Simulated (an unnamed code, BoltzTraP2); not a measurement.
# Bi2Se3: deformation potentials from strained cells

Wanted: volume and shear deformation potentials of Bi2Se3, with elastic constants from the same runs.

Calculated with the unnamed code; DFT PBEsol, scalar-relativistic, plane waves, PAW.

Experimental background.

“Nuclear magnetic resonance as a probe of electronic states of Bi2Se3” (2013, arxiv:1304.6768) quotes from earlier work for Bi2Se3, rhombohedral tetradymite type (quoted from earlier work): effective mass (conduction electron effective mass from ARPES) 0.19 m0 [literature ARPES value used as input to the Pauli susceptibility; sample doping and …].

### Step 1. Starting point

It takes space group R-3m (No. 166, trigonal). Conventional cell: a = 4.143 Å, b = 4.143 Å, c = 28.636 Å, α = 90.00°, β = 90.00°, γ = 120.00°. Nearest to Bi lie 6 Se at 2.85 to 3.07 Å. Nearest to Se lie 6 Bi at 3.07 Å. Nearest to Se lie 3 Bi at 2.85 Å. Farther neighbours and most contacts between anions are not listed.

### Step 2. Run at the given cell

The cell keeps its given size, so that the results do not carry the functional's error in volume. The ions relax in it.

input.yaml reads:

```yaml
crystal:
  lattice:
    - [2.0715, 1.195981, 9.545333]
    - [-2.0715, 1.195981, 9.545333]
    - [0.0, -2.391962, 9.545333]
  atoms:
    - { symbol: Bi, position: [0.4008, 0.4008, 0.4008] }
    - { symbol: Bi, position: [0.5992, 0.5992, 0.5992] }
    - { symbol: Se, position: [1.0, 0.0, 0.0] }
    - { symbol: Se, position: [0.2117, 0.2117, 0.2117] }
    - { symbol: Se, position: [0.7883, 0.7883, 0.7883] }
kpoints:
  mp_grid: { grid: [12, 12, 12] }
hamiltonian:
  xc: pbesol
scf:
  occupations: { method: gaussian, width: 0.01 }
output:
  forces: true
  stress: true
  eigenvalues: true
  populations: true
  write_density: true
  write_potential: true
  elf: true
  volumetric_format: npy
relax:
  adjacent_minimum: "off"
  f_tol: 0.001
  max_steps: 60
```

Launch:

```console
$ dft run input.yaml --threads 4 --pin off --max-ram 16384MiB --backend cpu --events-out ev --progress --plain --runs-dir out
```

Numbers of over 12 decimals in the logs are rounded to 6 here.

The program printed:

```text
[...]
- { symbol: Bi, position: [0.599908, 0.599908, 0.599908] }
    - { symbol: Se, position: [1.0, 0.0, 0.0] }
    - { symbol: Se, position: [0.212038, 0.212038, 0.212038] }
    - { symbol: Se, position: [0.787962, 0.787962, 0.787962] }
--- Löwdin populations: 5 sites ---
  site symbol       q [e]
     0     Bi     14.3750
     1     Bi     14.3750
     2     Se     16.4720
     3     Se     16.2966
     4     Se     16.2966
  spilling = 0.002369 (of n_electrons = 78.000000)
[key lines of the parts left out:]
SCF converged after 5 iterations
Free energy (F): -40758.513728 eV
Fermi energy:    8.989128 eV
P = ⅓ Tr σ = -0.2735 GPa (-2.735 kbar)
```

Elapsed: 71 s, on 4 threads of Arm Neoverse V2, shared host; peak memory 1.1 GiB; 4.7 min of CPU time.

Step by step:

```tsv
step	energy less that of the first step (eV)	largest force component (eV/Å)
1	0.0000	0.1517
2	0.0025	0.2258
3	-0.0026	0.0022
4	-0.0026	0.0004
```

Relaxation step 2 was tried and not accepted.

The run keeps the 12 symmetry operations that it works with, so distortions that break them were not tested.

The atoms that moved most (Å):

```tsv
atom	dx	dy	dz	length
Bi1	0.000	0.000	-0.020	0.020
Bi2	0.000	0.000	0.020	0.020
Se4	0.000	0.000	0.010	0.010
Se5	0.000	0.000	-0.010	0.010
```

Final coordinates:

```cif
data_structure
_symmetry_space_group_name_H-M 'P 1'
_symmetry_Int_Tables_number 1
_cell_length_a 9.8405
_cell_length_b 9.8405
_cell_length_c 9.8405
_cell_angle_alpha 24.304
_cell_angle_beta 24.304
_cell_angle_gamma 24.304
_cell_volume 141.89
loop_
_atom_site_label
_atom_site_type_symbol
_atom_site_fract_x
_atom_site_fract_y
_atom_site_fract_z
_atom_site_occupancy
Bi1 Bi 0.40009 0.40009 0.40009 1
Bi2 Bi 0.59991 0.59991 0.59991 1
Se3 Se 0.00000 0.00000 0.00000 1
Se4 Se 0.21204 0.21204 0.21204 1
Se5 Se 0.78796 0.78796 0.78796 1
```

This step gave:

| Quantity | Value |
| --- | --- |
| free energy | -40758.5137 eV |
| pressure | -0.2735 GPa |
| energy per atom | -8151.7027 eV |
| volume per atom | 28.38 Å³ |
| VBM k | 0, 0, 0 |
| CBM k | 0, 0, 0 |
| gap on the ground-state mesh | 0.1272 eV |
| direct gap on the ground-state mesh | 0.1272 eV |

The relaxation ends 0.5 meV an atom lower, with a largest force component of 3.5e-4 eV/Å.

### Step 3. Effective masses

Central differences along 13 directions give the curvature at each extremum. Two step lengths are used, which the caption names.

input.yaml reads:

```yaml
crystal:
  lattice:
    - [2.0714999284, 1.1959810413, 9.545333]
    - [-2.0714999284, 1.1959810413, 9.545333]
    - [0.0, -2.3919620826, 9.545333]
  atoms:
    - { symbol: Bi, position: [0.4000915469, 0.4000915469, 0.4000915469] }
    - { symbol: Bi, position: [0.5999084531, 0.5999084531, 0.5999084531] }
    - { symbol: Se, position: [1.0, 0.0, 0.0] }
    - { symbol: Se, position: [0.2120380909, 0.2120380909, 0.2120380909] }
    - { symbol: Se, position: [0.7879619091, 0.7879619091, 0.7879619091] }
kpoints:
  mp_grid: { grid: [12, 12, 12] }
hamiltonian:
  xc: pbesol
scf:
  occupations: { method: gaussian, width: 0.01 }
  n_extra_bands: 11
output:
  eigenvalues: true
  eigenstates:
    kpoints:
      - [0.0, 0.0, 0.0]
      - [0.002637516, -0.002637516, 0.0]
      - [0.00152277, 0.00152277, -0.003045541]
      - [0.012153495, 0.012153495, 0.012153495]
      - [0.002941766, -0.000788244, -0.002153522]
      - [0.000788244, -0.002941766, 0.002153522]
      - [0.010458824, 0.006728814, 0.008593819]
      - [-0.006728814, -0.010458824, -0.008593819]
      [... 257 more points cut here ...]
checkpoint:
  read: start.run
  write: ck
  compress: false
  write_wavefunctions: false
  write_every: 100000
```

The program printed:

```text
Warning: checkpoint.read: basis.xc_grid differs: saved 2, current 1 (points along each axis for each point of the dense box; where the key is left out runs that use forces, runs that use the stress, dielectric runs by a finite field, finite-displacement phonons, runs of phonons.displacement_patterns under a GGA or a meta-GGA, phonons by method: dfpt, dielectric runs by the response, runs on support functions, runs on [...]
[...]
--- Band table (eV; the first three rows and the last of 189) ---
  k-point 0: bands = [... 35 lower, 7.1048, 7.7117, 7.7117, 8.9255, 9.0528, 10.2770, 10.2770, 11.0107, ... 7 higher]
  k-point 1: bands = [... 35 lower, 7.4283, 7.5829, 7.6782, 8.5068, 9.6355, 10.4889, 10.5165, 11.2761, ... 7 higher]
  k-point 2: bands = [... 35 lower, 7.6054, 7.6274, 7.8260, 8.2480, 10.2444, 10.6690, 10.9590, 11.0882, ... 7 higher]
  k-point 188: bands = [... 35 lower, 7.3821, 7.5198, 7.5198, 8.4252, 9.5250, 10.5777, 10.5777, 10.9276, ... 7 higher]
[key lines of the parts left out:]
SCF converged after 3 iterations
Free energy (F): -40758.513738 eV
Fermi energy:    8.989132 eV
```

The job ended after 28 s (4 threads; peak memory 1.1 GiB).

Numbers from this step:

```
gap                             : 0.1272 eV
least direct gap at the extrema : 0.1272 eV
```

Principal masses from central differences at 0.008 and 0.03 1/Å; none where several bands meet, where no mass tensor could be fitted or where the gap at the point is too small for a parabola; further search points (duplicates, points on the flank of a listed extremum, points without a mass tensor) are left out. Band extrema:

```tsv
band	point	k1	k2	k3	valleys in the zone	degeneracy	E - E_VBM (eV)	direct gap there (eV)	m1 (m_e)	m2 (m_e)	m3 (m_e)	DOS mass of one valley (m_e)	conductivity mass (m_e)	non-parabolicity (1/eV)
conduction	Γ	0	0	0	1	1	0.1272	0.1272	0.0873	0.0898	0.0898	0.089	0.089	3.6
conduction	(0.18,0.18,0.48)	0.1823	0.1823	0.4849	6	1	0.7584	1.075	0.106	0.156	0.565	0.211	0.171	1.2
conduction	L	0	0	-0.5	3	1	0.7912	1.353	0.0963	0.156	3.9	0.388	0.176	0.98
valence	Γ	0	0	0	1	1	0	0.1272	0.0869	0.151	0.151	0.126	0.121	5.7
```

The refined gap is 0.127 eV, within a few meV of the value on the ground-state mesh. Spin–orbit coupling is left out, and with these heavy atoms it can move the edges and change the masses.

### Step 4. Strained cell: uniform, +0.5 %

Uniform scaling of the cell gives the volume potentials and the stiffness against it.

The cell differs from the one that the last finished run ended in (a 9.840 → 9.890 Å, b 9.840 → 9.890 Å, c 9.840 → 9.890 Å).

input.yaml reads:

```yaml
crystal:
  lattice:
    - [2.0818574281, 1.2019609465, 9.593059665]
    - [-2.0818574281, 1.2019609465, 9.593059665]
    - [0.0, -2.403921893, 9.593059665]
  atoms:
    - { symbol: Bi, position: [0.4000915469, 0.4000915469, 0.4000915469] }
    - { symbol: Bi, position: [0.5999084531, 0.5999084531, 0.5999084531] }
    - { symbol: Se, position: [1.0, 0.0, 0.0] }
    - { symbol: Se, position: [0.2120380909, 0.2120380909, 0.2120380909] }
    - { symbol: Se, position: [0.7879619091, 0.7879619091, 0.7879619091] }
kpoints:
  mp_grid: { grid: [9, 9, 9] }
hamiltonian:
  xc: pbesol
scf:
  occupations: { method: gaussian, width: 0.01 }
  n_extra_bands: 7
output:
  forces: true
  stress: true
  eigenvalues: true
  eigenstates:
    kpoints:
      - [0.0, 0.0, 0.0]
      - [-0.182270847, -0.182270847, -0.48487083]
      - [-0.182270847, -0.48487083, -0.182270847]
      - [-0.48487083, -0.182270847, -0.182270847]
      - [0.0, 0.0, 0.5]
      - [0.0, 0.5, 0.0]
      - [0.5, 0.0, 0.0]
      - [0.0, 0.0, 0.0]
  write_potential: true
  volumetric_format: npy
relax:
  adjacent_minimum: "off"
  f_tol: 0.002
  max_steps: 30
```

The program printed:

```text
[...]
Crystal: 5 atoms, lattice volume = 144.029 Å³
Basis set: ecut = 420 eV, 2799 PW (Γ), FFT grids on a1−a2, a2, −a2+a3, exchange–correlation on 60×144×60 points (8 copies of the dense FFT grid, shifted against one another)
Bands: 46, of which v1, the nominal top of the filled ones, is band 39 counted from 1 (38 counted from 0)
Symmetry: 12 space group operations
[...]
--- Relaxed structure (4 steps of the walk, 4 accepted, 0 SCFs on fresh bases) ---
  F+E_penalty+E_count = -40758.50723204 eV   max|allowed force component| = 8.200e-5 eV/Å
  atoms:
    - { symbol: Bi, position: [0.399669, 0.399669, 0.399669] }
    - { symbol: Bi, position: [0.600331, 0.600331, 0.600331] }
    - { symbol: Se, position: [1.000000, 1.6653345369377348e-16, 0.0] }
    - { symbol: Se, position: [0.213037, 0.213037, 0.213037] }
    - { symbol: Se, position: [0.786963, 0.786963, 0.786963] }
[key lines of the parts left out:]
SCF converged after 5 iterations
Free energy (F): -40758.507232 eV
Fermi energy:    8.717991 eV
P = ⅓ Tr σ = -0.7723 GPa (-7.723 kbar)
```

The job ended after 31 s (4 threads; peak memory 0.75 GiB).

The steps of the relaxation:

```tsv
step	energy less that of the first step (eV)	largest force component (eV/Å)
1	0.0000	0.1096
2	-0.0020	0.0658
3	-0.0027	0.0041
4	-0.0027	0.0001
```

The run keeps the 12 symmetry operations that it works with, so distortions that break them were not tested.

The atoms that moved most (Å):

```tsv
atom	dx	dy	dz	length
Se5	0.000	0.000	-0.029	0.029
Se4	0.000	0.000	0.029	0.029
Bi2	0.000	0.000	0.012	0.012
Bi1	0.000	0.000	-0.012	0.012
```

Final coordinates:

```xyz
5
Lattice="2.0819 1.2020 9.5931 -2.0819 1.2020 9.5931 0.0000 -2.4039 9.5931" Properties=species:S:1:pos:R:3 pbc="T T T"
Bi    0.0000    0.0000   11.5021
Bi    0.0000    0.0000   17.2770
Se    2.0819    1.2020    9.5931
Se    0.0000    0.0000    6.1310
Se    0.0000    0.0000   22.6481
```

From the run's Fermi level; bands 1 to 39 are filled. Levels at the listed points:

```tsv
k1	k2	k3	band 37 (eV)	band 38 (eV)	band 39 (eV)	band 40 (eV)	band 41 (eV)	band 42 (eV)
0	0	0	-1.243	-1.243	-0.0789	0.0789	1.33	1.33
-0.1823	-0.1823	-0.4849	-1.179	-1.046	-0.3652	0.7454	1.923	1.984
-0.1823	-0.4849	-0.1823	-1.179	-1.046	-0.3652	0.7454	1.923	1.984
-0.4849	-0.1823	-0.1823	-1.179	-1.046	-0.3652	0.7454	1.923	1.984
0	0	0.5	-2.08	-1.259	-0.6151	0.7817	1.909	2.935
0	0.5	0	-2.08	-1.259	-0.6151	0.7817	1.909	2.935
0.5	0	0	-2.08	-1.259	-0.6151	0.7817	1.909	2.935
0	0	0	-1.243	-1.243	-0.0789	0.0789	1.33	1.33
```

The pressure is -0.77 GPa.

First to last step the energy falls by 0.003 eV; the largest move, 0.029 Å, is that of Se5 and 1 other atom alike.

### Step 5. Strained cell: uniform, -0.5 %

The same strain reversed: the difference of the two runs gives the linear term.

The cell differs from the one that the last finished run ended in (a 9.890 → 9.791 Å, b 9.890 → 9.791 Å, c 9.890 → 9.791 Å).

Edit input.yaml of step 4 so:

```diff
@@ -2,5 +2,5 @@
   lattice:
-    - [2.0818574281, 1.2019609465, 9.593059665]
-    - [-2.0818574281, 1.2019609465, 9.593059665]
-    - [0.0, -2.403921893, 9.593059665]
+    - [2.0611424288, 1.1900011361, 9.497606335]
+    - [-2.0611424288, 1.1900011361, 9.497606335]
+    - [0.0, -2.3800022722, 9.497606335]
   atoms:
```

The program printed:

```text
[...]
Crystal: 5 atoms, lattice volume = 139.772 Å³
Basis set: ecut = 420 eV, 2695 PW (Γ), FFT grids on a1−a2, a2, −a2+a3, exchange–correlation on 60×144×60 points (8 copies of the dense FFT grid, shifted against one another)
Bands: 46, of which v1, the nominal top of the filled ones, is band 39 counted from 1 (38 counted from 0)
Symmetry: 12 space group operations
[...]
F+E_penalty+E_count = -40758.51470937 eV   max|allowed force component| = 1.764e-3 eV/Å
  atoms:
    - { symbol: Bi, position: [0.400512, 0.400512, 0.400512] }
    - { symbol: Bi, position: [0.599488, 0.599488, 0.599488] }
    - { symbol: Se, position: [1.000000, -5.551115123125783e-17, 5.551115123125783e-17] }
    - { symbol: Se, position: [0.211027, 0.211027, 0.211027] }
    - { symbol: Se, position: [0.788973, 0.788973, 0.788973] }
[key lines of the parts left out:]
SCF converged after 6 iterations
Free energy (F): -40758.514709 eV
Fermi energy:    9.265400 eV
P = ⅓ Tr σ = 0.2572 GPa (2.572 kbar)
```

It took 28 s on 4 threads; peak memory 0.74 GiB.

Step by step:

```tsv
step	energy less that of the first step (eV)	largest force component (eV/Å)
1	0.0000	0.1205
2	-0.0016	0.0911
3	-0.0030	0.0064
4	-0.0030	0.0018
```

Forces are held to the 12 operations that the run works with; a distortion that breaks them can't arise in this run.

The atoms that moved most (Å):

```tsv
atom	dx	dy	dz	length
Se4	0.000	0.000	-0.029	0.029
Se5	0.000	0.000	0.029	0.029
Bi1	0.000	0.000	0.012	0.012
Bi2	0.000	0.000	-0.012	0.012
```

Final coordinates:

```xyz
5
Lattice="2.0611 1.1900 9.4976 -2.0611 1.1900 9.4976 0.0000 -2.3800 9.4976" Properties=species:S:1:pos:R:3 pbc="T T T"
Bi    0.0000    0.0000   11.4117
Bi    0.0000    0.0000   17.0811
Se    2.0611    1.1900    9.4976
Se    0.0000    0.0000    6.0127
Se    0.0000    0.0000   22.4801
```

From the run's Fermi level; bands 1 to 39 are filled. Levels at the listed points:

```tsv
k1	k2	k3	band 37 (eV)	band 38 (eV)	band 39 (eV)	band 40 (eV)	band 41 (eV)	band 42 (eV)
0	0	0	-1.311	-1.311	-0.0494	0.0494	1.245	1.245
-0.1823	-0.1823	-0.4849	-1.258	-1.124	-0.3937	0.6427	1.782	1.826
-0.1823	-0.4849	-0.1823	-1.258	-1.124	-0.3937	0.6427	1.782	1.826
-0.4849	-0.1823	-0.1823	-1.258	-1.124	-0.3937	0.6427	1.782	1.826
0	0	0.5	-2.366	-1.342	-0.6355	0.6728	1.732	2.848
0	0.5	0	-2.366	-1.342	-0.6355	0.6728	1.732	2.848
0.5	0	0	-2.366	-1.342	-0.6355	0.6728	1.732	2.848
0	0	0	-1.311	-1.311	-0.0494	0.0494	1.245	1.245
```

The pressure is 0.26 GPa.

### Step 6. Strained cell: along x, +0.5 %

A stretch along x gives the potentials and stresses for that axis.

The cell differs from the one that the last finished run ended in (a 9.791 → 9.843 Å, b 9.791 → 9.843 Å, c 9.791 → 9.840 Å).

Edit input.yaml of step 5 so:

```diff
@@ -2,5 +2,5 @@
   lattice:
-    - [2.0611424288, 1.1900011361, 9.497606335]
-    - [-2.0611424288, 1.1900011361, 9.497606335]
-    - [0.0, -2.3800022722, 9.497606335]
+    - [2.0818574281, 1.1959810413, 9.545333]
+    - [-2.0818574281, 1.1959810413, 9.545333]
+    - [0.0, -2.3919620826, 9.545333]
   atoms:
```

The program printed:

```text
[...]
Crystal: 5 atoms, lattice volume = 142.599 Å³
Basis set: ecut = 420 eV, 2759 PW (Γ), FFT grids on a1−a2, a2, −a2+a3, exchange–correlation on 60×144×60 points (8 copies of the dense FFT grid, shifted against one another)
Bands: 46, of which v1, the nominal top of the filled ones, is band 39 counted from 1 (38 counted from 0)
Symmetry: 4 space group operations
[...]
--- Relaxed structure (4 steps of the walk, 4 accepted, 0 SCFs on fresh bases) ---
  F+E_penalty+E_count = -40758.51197541 eV   max|allowed force component| = 1.452e-3 eV/Å
  atoms:
    - { symbol: Bi, position: [0.400468, 0.400468, 0.399093] }
    - { symbol: Bi, position: [0.599532, 0.599532, 0.600907] }
    - { symbol: Se, position: [1.0, 5.551115123125783e-17, 0.0] }
    - { symbol: Se, position: [0.211365, 0.211365, 0.214079] }
    - { symbol: Se, position: [0.788635, 0.788635, 0.785921] }
[key lines of the parts left out:]
SCF converged after 3 iterations
Free energy (F): -40758.511975 eV
Fermi energy:    8.893722 eV
P = ⅓ Tr σ = -0.4896 GPa (-4.896 kbar)
```

It took 61 s on 4 threads; peak memory 1.1 GiB.

The steps of the relaxation:

```tsv
step	energy less that of the first step (eV)	largest force component (eV/Å)
1	0.0000	0.0289
2	-0.0002	0.0217
3	-0.0003	0.0015
4	-0.0003	0.0015
```

Forces are held to the 4 operations that the run works with; a distortion that breaks them can't arise in this run.

Final coordinates:

```xyz
5
Lattice="2.0819 1.1960 9.5453 -2.0819 1.1960 9.5453 0.0000 -2.3920 9.5453" Properties=species:S:1:pos:R:3 pbc="T T T"
Bi    0.0000    0.0033   11.4547
Bi    0.0000   -0.0033   17.1813
Se    2.0819    1.1960    9.5453
Se    0.0000   -0.0065    6.0786
Se    0.0000    0.0065   22.5574
```

From the run's Fermi level; bands 1 to 39 are filled. Levels at the listed points:

```tsv
k1	k2	k3	band 37 (eV)	band 38 (eV)	band 39 (eV)	band 40 (eV)	band 41 (eV)	band 42 (eV)
0	0	0	-1.277	-1.253	-0.064	0.064	1.287	1.308
-0.1823	-0.1823	-0.4849	-1.216	-1.058	-0.382	0.6942	1.861	1.933
-0.1823	-0.4849	-0.1823	-1.193	-1.058	-0.3598	0.7247	1.883	1.937
-0.4849	-0.1823	-0.1823	-1.193	-1.058	-0.3598	0.7247	1.883	1.937
0	0	0.5	-2.177	-1.298	-0.6327	0.7222	1.831	2.888
0	0.5	0	-2.164	-1.272	-0.6024	0.7599	1.862	2.922
0.5	0	0	-2.164	-1.272	-0.6024	0.7599	1.862	2.922
0	0	0	-1.277	-1.253	-0.064	0.064	1.287	1.308
```

### Step 7. Strained cell: along x, -0.5 %

The same strain reversed: the difference of the two runs gives the linear term.

The cell differs from the one that the last finished run ended in (γ 24.4 → 24.2°; other edges change by under 0.2 %).

Edit input.yaml of step 6 so:

```diff
@@ -2,4 +2,4 @@
   lattice:
-    - [2.0818574281, 1.1959810413, 9.545333]
-    - [-2.0818574281, 1.1959810413, 9.545333]
+    - [2.0611424288, 1.1959810413, 9.545333]
+    - [-2.0611424288, 1.1959810413, 9.545333]
     - [0.0, -2.3919620826, 9.545333]
```

The program printed:

```text
[...]
Crystal: 5 atoms, lattice volume = 141.180 Å³
Basis set: ecut = 420 eV, 2739 PW (Γ), FFT grids on a1−a2, a2, −a2+a3, exchange–correlation on 60×144×60 points (8 copies of the dense FFT grid, shifted against one another)
Bands: 46, of which v1, the nominal top of the filled ones, is band 39 counted from 1 (38 counted from 0)
Symmetry: 4 space group operations
[...]
--- Relaxed structure (4 steps of the walk, 4 accepted, 0 SCFs on fresh bases) ---
  F+E_penalty+E_count = -40758.51502458 eV   max|allowed force component| = 5.460e-4 eV/Å
  atoms:
    - { symbol: Bi, position: [0.399715, 0.399715, 0.401176] }
    - { symbol: Bi, position: [0.600285, 0.600285, 0.598824] }
    - { symbol: Se, position: [1.0, 5.551115123125783e-17, 0.0] }
    - { symbol: Se, position: [0.212660, 0.212660, 0.209925] }
    - { symbol: Se, position: [0.787340, 0.787340, 0.790075] }
[key lines of the parts left out:]
SCF converged after 5 iterations
Free energy (F): -40758.515025 eV
Fermi energy:    9.086653 eV
P = ⅓ Tr σ = -0.0844 GPa (-0.844 kbar)
```

Wall time 64 s (4 threads); peak memory 1.1 GiB; 4.2 min of CPU time.

Relaxation path:

```tsv
step	energy less that of the first step (eV)	largest force component (eV/Å)
1	0.0000	0.0357
2	-0.0002	0.0264
3	-0.0004	0.0021
4	-0.0004	0.0005
```

Forces are held to the 4 operations that the run works with; a distortion that breaks them can't arise in this run.

The atoms that moved most (Å):

```tsv
atom	dx	dy	dz	length
Se4	0.000	0.007	-0.008	0.011
Se5	0.000	-0.007	0.008	0.011
```

Final coordinates:

```xyz
5
Lattice="2.0611 1.1960 9.5453 -2.0611 1.1960 9.5453 0.0000 -2.3920 9.5453" Properties=species:S:1:pos:R:3 pbc="T T T"
Bi    0.0000   -0.0035   11.4602
Bi    0.0000    0.0035   17.1758
Se    2.0611    1.1960    9.5453
Se    0.0000    0.0065    6.0636
Se    0.0000   -0.0065   22.5724
```

From the run's Fermi level; bands 1 to 39 are filled. Levels at the listed points:

```tsv
k1	k2	k3	band 37 (eV)	band 38 (eV)	band 39 (eV)	band 40 (eV)	band 41 (eV)	band 42 (eV)
0	0	0	-1.302	-1.277	-0.0631	0.0631	1.268	1.288
-0.1823	-0.1823	-0.4849	-1.221	-1.115	-0.3783	0.6926	1.845	1.876
-0.1823	-0.4849	-0.1823	-1.245	-1.114	-0.4015	0.6619	1.819	1.873
-0.4849	-0.1823	-0.1823	-1.245	-1.114	-0.4015	0.6619	1.819	1.873
0	0	0.5	-2.27	-1.303	-0.6188	0.7311	1.81	2.894
0	0.5	0	-2.283	-1.331	-0.6498	0.6927	1.778	2.859
0.5	0	0	-2.283	-1.331	-0.6498	0.6927	1.778	2.859
0	0	0	-1.302	-1.277	-0.0631	0.0631	1.268	1.288
```

(Continued in part 2 of 2.)

[Launcher and loader lines and one remark on files are left out of these logs.]

[Logs are printed without paths, hosts, clocks, repeated set-up lines and the standing remarks that a program may print on its own settings, such as how far it seeks lower states.]

[Hosts, paths, dates, database ids (printed as entryN), source tags and the programs' standing remarks are cut or masked in the printed files.]
